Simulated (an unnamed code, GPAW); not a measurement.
## Second-order optical response of WSeS (model structure)

How strongly does WSeS (model structure) double the frequency of light? The structure is a model built here, which may or may not match a known phase. The cell is first relaxed with the unnamed code.

Calculated with GPAW 26.7.0; DFT, PBE, plane-wave PAW (GPAW data sets), scalar-relativistic, independent-particle second-harmonic generation.

This is a report of a sequence of runs, with most program output left out.

### 1. The structure

The cell holds 3 atoms: 1 W, 1 Se and 1 S. Cell: a = 3.314 Å, b = 3.314 Å, c = 30.335 Å, α = 90.0°, β = 90.0°, γ = 120.0°. All Mo replaced by W in a single layer of MoSeS. Vacuum lies along c. The height across the vacuum is the one that the program set for its solve, not the one typed.

### 2. Relaxation

The structure was built or cut out here, so it is relaxed before any spectrum is computed.

This step: DFT, PBE, plane-wave PAW, default files, scalar-relativistic, relaxation (unnamed code).

input.yaml

```yaml
crystal:
  lattice:
    - [3.3143003349, 2.9e-09, 0.0]
    - [-1.6571501699, 2.8702682843, 0.0]
    - [0.0, 0.0, 19.20653151]
  atoms:
    - { symbol: W, position: [0.0, 0.0, 0.50454978] }
    - { symbol: Se, position: [0.6666666667, 0.3333333333, 0.41493916] }
    - { symbol: S, position: [0.6666666667, 0.3333333333, 0.58506084] }
  periodic: [true, true, false]
kpoints:
  mp_grid: { grid: [8, 8, 1] }
scf:
  occupations: { method: fermi_dirac, width: 0.05 }
hamiltonian:
  xc: pbe
output:
  forces: true
  stress: true
relax:
  f_tol: 0.02
  max_steps: 50
  cell: {}
```

Started as:

```console
$ dft run input.yaml --threads 1 --pin off --max-ram 4096MiB --backend cpu --events-out ev --progress --plain --runs-dir out
```

It took 30 s on 1 thread of Arm Neoverse V2, shared host; peak memory 0.44 GiB.

With the open boundary the program solves in a cell lengthened to 30.3 Å along the normal; volumes below are of that cell.

Relaxation path:

```tsv
step	energy less that of the first step (eV)	largest force component (eV/Å)	volume (Å³)
1	0.0000	0.5396	288.57
2	-0.0330	0.6639	275.60
3	-0.0471	0.1229	276.87
4	-0.0479	0.0320	278.63
5	-0.0481	0.0093	277.99
6*	-0.0478	0.0093	277.99
```

Relaxation steps marked * repeat the geometry before them on a plane-wave basis chosen anew for their cell, so energy and pressure can jump there.

Forces are held to the 6 operations that the run works with; a distortion that breaks them can't arise in this run.

```tsv
cell as run	before	after	change
a (Å)	3.314	3.253	-1.9 %
b (Å)	3.314	3.253	-1.9 %
```

The relaxed structure:

```cif
data_structure
_symmetry_space_group_name_H-M 'P 1'
_symmetry_Int_Tables_number 1
_cell_length_a 3.2530
_cell_length_b 3.2530
_cell_length_c 30.3349
_cell_angle_alpha 90.000
_cell_angle_beta 90.000
_cell_angle_gamma 120.000
_cell_volume 277.99
loop_
_atom_site_label
_atom_site_type_symbol
_atom_site_fract_x
_atom_site_fract_y
_atom_site_fract_z
_atom_site_occupancy
W1 W 0.00000 0.00000 0.31946 1
Se2 Se 0.66667 0.33333 0.26302 1
S3 S 0.66667 0.33333 0.37013 1
```

The relaxation ends with a largest force component of 0.0093 eV/Å.

### 3. Ground state

First the ground state: is it a metal or has it a gap?

This step: DFT, PBE, plane-wave PAW (GPAW data sets), scalar-relativistic, ground state (GPAW 26.7.0).

The cell differs from the one that the last finished run ended in (c 30.335 → 19.207 Å).

gs.py

```python
from ase import Atoms
from ase.dft.bandgap import bandgap
from gpaw import GPAW, PW, FermiDirac

atoms = Atoms(['W', 'Se', 'S'],
              cell=[[3.252977318418, 0.000000002786, 0.000000000000],
                    [-1.626488661621, 2.817160994292, 0.000000000000],
                    [0.000000000000, 0.000000000000, 19.206531510000]],
              scaled_positions=[[0.000000000000, 1.000000000000, 0.504562786200],
                                [0.666666666667, 0.333333333333, 0.415414610200],
                                [0.666666666667, 0.333333333333, 0.584585389800]],
              pbc=[True, True, False])
atoms.calc = GPAW(mode=PW(500), xc='PBE', kpts={'size': (8, 8, 1), 'gamma': True},
                  occupations=FermiDirac(0.05), maxiter=150, txt='gs.txt')
print('energy (eV)', atoms.get_potential_energy())
print('Fermi level (eV)', atoms.calc.get_fermi_level())
print('valence electrons', atoms.calc.get_number_of_electrons())
print('gap (eV)', bandgap(atoms.calc, output=None)[0])
print('direct gap (eV)', bandgap(atoms.calc, direct=True, output=None)[0])
atoms.calc.write('gs.gpw')
```

Started as:

```console
$ OMP_NUM_THREADS=1 python gs.py
```

This step gave:

```
energy                 : -21.22 eV
Fermi energy           : -0.1073 eV
gap on the k-mesh      : 1.981 eV
direct gap on the mesh : 2.076 eV
electrons              : 26
```

There is a gap, 1.98 eV on this mesh (points off the mesh can give less).

### 4. Momentum matrix elements

First the matrix elements, on the mesh without point-group folding.

This step: DFT, PBE, plane-wave PAW (GPAW data sets), scalar-relativistic, bands at fixed density, momentum matrix elements (GPAW 26.7.0).

nlo.py

```python
from ase.dft.bandgap import bandgap
from gpaw import GPAW, FermiDirac
from gpaw.nlopt.matrixel import make_nlodata

calc = GPAW('gs.gpw').fixed_density(kpts={'size': (24, 24, 1), 'gamma': True}, nbands=32, convergence={'bands': 26},
                                    occupations=FermiDirac(0.001), symmetry={'point_group': False, 'time_reversal': True}, txt='nlo.txt')
print('gap (eV)', bandgap(calc, output=None)[0])
print('direct gap (eV)', bandgap(calc, direct=True, output=None)[0])
print('top band over the Fermi level (eV)', min(calc.get_eigenvalues(kpt=k)[25] for k in range(len(calc.get_ibz_k_points()))) - calc.get_fermi_level())
calc.write('nlo.gpw', mode='all')
make_nlodata('nlo.gpw', ni=1, nf=26).write('mml.npz')
```

Started as:

```console
$ OMP_NUM_THREADS=1 python nlo.py
```

Numbers from this step:

| Property | Result |
| --- | --- |
| direct gap on the mesh | 1.691 eV |

### 5. Second-harmonic generation

χ(2) couples two photons to one and vanishes in a crystal with a centre of inversion.

This step: DFT, PBE, plane-wave PAW (GPAW data sets), scalar-relativistic, independent-particle second-harmonic generation (GPAW 26.7.0).

shg.py

```python
import numpy as np
from gpaw.mpi import world
from gpaw.nlopt.basic import NLOData
from gpaw.nlopt.shg import get_shg

nlodata = NLOData.load('mml.npz', comm=world)
w = np.linspace(0.05, 6, 121)
for pol in ['xxy', 'xxz', 'zxx', 'zzz']:
    x = get_shg(nlodata, freqs=w, eta=0.05, pol=pol, eshift=0.5, gauge='lg', out_name=f'shg_{pol}.npy')
    np.savetxt(f'shg_{pol}.txt', np.c_[w, x[1].real * 1e12, x[1].imag * 1e12], fmt='%.5g', header='eV, Re and Im chi(2) in pm/V')
```

Started as:

```console
$ OMP_NUM_THREADS=1 python shg.py
```

This step gave:

```
largest chi(2) component at low energy : 72.21 nm pm/V
largest chi(2) at a resonance          : 652.3 nm pm/V
```

|χ(2)(−2ω;ω,ω)| against pump photon energy; values in nm pm/V:

```tsv
pump photon energy (eV)	xxy	xxz	zxx	zzz
0.25	75.5	0.412	11.6	5.43
0.50	87.5	0.552	12.3	5.63
0.75	117	1.07	13.8	6.02
1.00	213	5.37	18.2	6.72
1.25	213	27.2	22.6	8.25
1.50	434	65.7	17.5	11.4
1.75	359	78.7	12.3	6.71
2.00	237	119	108	38.9
2.25	599	115	104	39.9
2.50	359	66.8	178	37.7
2.75	203	96.0	277	12.2
3.00	494	24.3	370	77.4
3.25	375	31.5	265	62.8
3.50	287	86.5	137	84.9
3.75	296	68.6	107	27.2
4.00	181	54.0	157	50.7
4.25	112	54.2	128	33.2
4.50	169	55.7	120	138
4.75	159	38.8	127	45.4
5.00	104	57.6	83.6	19.7
5.25	90.0	29.0	23.9	21.4
5.50	36.7	13.0	51.0	17.1
5.75	63.7	65.0	114	25.6
6.00	15.7	67.6	19.9	61.8
```

### 6. Shift current

Without inversion, absorption moves charge within the cell, which gives a direct current under uniform light.

This step: DFT, PBE, plane-wave PAW (GPAW data sets), scalar-relativistic, independent-particle shift current (GPAW 26.7.0).

shift.py

```python
import numpy as np
from ase.units import Ha
from gpaw.mpi import world
from gpaw.nlopt.basic import NLOData
from gpaw.nlopt.shift import get_shift

nlodata = NLOData.load('mml.npz', comm=world)
w = np.linspace(0.0, 8, 121)
for pol in ['xxy', 'xxz', 'zxx', 'zzz']:
    x = get_shift(nlodata, freqs=w, eta=0.1, pol=pol, eshift=0.5 / Ha, Etol=0.01, out_name=f'shift_{pol}.npy')
    np.savetxt(f'shift_{pol}.txt', np.c_[w, x[1].real * 1e6], fmt='%.5g', header='eV, sigma in uA/V^2')
```

Started as:

```console
$ OMP_NUM_THREADS=1 python shift.py
```

This step gave:

| Item | Value |
| --- | --- |
| largest shift conductivity in size | 57.31 nm uA/V² |

Shift-current conductivity against photon energy; values in nm uA/V²:

```tsv
photon energy (eV)	xxy	xxz	zxx	zzz
0.00	0	0	0	0
0.25	0.0246	0.00521	-0.00506	2.8e-4
0.50	0.0521	0.0108	-0.0105	5.8e-4
0.75	0.0862	0.0172	-0.0169	9.6e-4
1.00	0.133	0.0252	-0.0248	0.00144
1.25	0.204	0.0361	-0.0351	0.00210
1.50	0.329	0.0527	-0.0488	0.00307
1.75	0.597	0.0836	-0.0647	0.00458
2.00	1.51	0.173	-0.0538	0.00716
2.25	6.56	0.669	0.247	0.0128
2.50	6.56	0.689	-0.295	0.0295
2.75	8.09	0.792	-1.59	0.0763
3.00	23.1	1.02	-9.65	0.200
3.25	19.4	0.917	-8.84	0.668
3.50	29.7	1.86	-6.57	0.195
3.75	6.65	4.64	-3.23	-0.513
4.00	-44.6	10.5	-0.806	-1.43
4.25	-12.4	11.8	2.19	0.535
4.50	13.8	0.900	8.79	2.22
4.75	10.7	-0.295	5.95	1.76
5.00	7.73	6.56	5.25	3.51
5.25	0.988	-1.75	4.72	0.855
5.50	-0.651	0.755	3.12	-1.17
5.75	-3.84	-2.96	2.17	-1.73
6.00	-6.89	-9.12	2.04	1.41
6.25	-13.4	-0.767	0.792	2.29
6.50	-22.0	-2.51	-0.250	0.962
6.75	-10.7	4.39	-1.10	-0.764
7.00	-16.7	-3.98	-1.41	-0.855
7.25	-3.39	-4.20	-0.979	-1.09
7.50	-13.2	-0.121	-2.45	-1.69
7.75	-4.53	2.06	-3.31	-0.693
8.00	-3.32	1.13	-2.39	0.878
```

### 7. Summary of results

```
largest chi(2) component at low energy (second-harmonic generation, xxy, scissors 0.5 eV) : 72.2 nm pm/V
largest shift conductivity in size (shift current, scissors 0.5 eV)                       : 57.3 nm uA/V²
```

In words: The largest component at low energy is 72.2 nm pm/V with a scissors shift of 0.5 eV; the highest resonance of the components run reaches 652 nm pm/V on the program's fine grid, a height that hangs on mesh and broadening. Heights and fine structure depend on the k-mesh and the broadening typed. These are independent-particle sums without local fields or excitons; the scissors shift is typed, and χ(2) falls as the gap grows. The scripts print values over the cell's volume; the tables give them times the cell height, 1.92 nm. Spin-orbit coupling is left out although heavy atoms are present.

[Machine, clock and banner lines and Python warnings are left out of the logs.]

[Logs are printed without paths, hosts, clocks, repeated set-up lines and the standing remarks that a program may print on its own settings, such as how far it seeks lower states.]

[Hosts, paths, dates, database ids (printed as entryN), source tags and the programs' standing remarks are cut or masked in the printed files.]
